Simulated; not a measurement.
# Calculated records

```xyz
4
Lattice="3.897 0.000 0.000 0.000 3.897 0.000 0.000 0.000 3.897" Properties=species:S:1:pos:R:3 pbc="T T T" subject="TiPt3: spectral function in the small cell's zone" method="DFT, r2SCAN, plane-wave PAW, default files, scalar-relativistic" program="unnamed code" settings="cutoff 500 eV, 10×10×10 k-mesh, Fermi-Dirac occupations, smearing width 0.05 eV, photon energies (21.2, 40.8, 1486.7, 2984.3, 5950) eV, gaussian fwhm 0.1 eV, lorentzian fwhm at zero 0.1 eV, lorentzian slope 0.05 eV per eV, sample temperature 20 K, light linear, emission gaussian fwhm 0.3 eV, DOS k mesh 12×12×12, DOS method tetrahedron, spectral half width 0.05 eV, supercell matrix ([-1, 1, 1], [1, -1, 1], [1, 1, -1]), primitive lattice ([0.0, 1.9485, 1.9485], [1.9485, 0.0, 1.9485], [1.9485, 1.9485, 0.0]) Å, paw" cost="1 run, 6.5 s in all on 4 threads of Intel Xeon Platinum 8559C (Emerald Rapids), shared host (the runs of this entry)" notes="The database entry behind the starting cell is an old determination (1943). Spin–orbit coupling is left out, which matters for the heavy atoms here." least_gap_of_the_main_run_on_its_meshes_and_path="under 0.05 eV or none" weight_of_the_stored_levels_near_the_edges_6_ev_each_way_at_most_held_by_levels_of_under_half_a_state="42 %, in 9.1 levels a point" strongest_listed_peak_within_13_ev_of_the_zero_at_1486p7_ev="3.6 eV binding, mostly Pt 5d" strongest_listed_peak_within_13_ev_of_the_zero_at_21p2_ev="3.6 eV binding, mostly Pt 5d" pt_5d_centre_of_the_filled_part="-4.24 eV (8.9 states an atom)"
Pt    1.948    1.948    0.000
Pt    1.948    0.000    1.948
Pt    0.000    1.948    1.948
Ti    0.000    0.000    0.000
```

[Logs are printed without paths, hosts, clocks, repeated set-up lines and the standing remarks that a program may print on its own settings, such as how far it seeks lower states.]

[Hosts, paths, dates, database ids (printed as entryN), source tags and the programs' standing remarks are cut or masked in the printed files.]

[Maps of the electrostatic potential energy from the program leave out the sawtooth potential of an applied field or a dipole correction, so their vacuum need not be flat; work functions include it.]
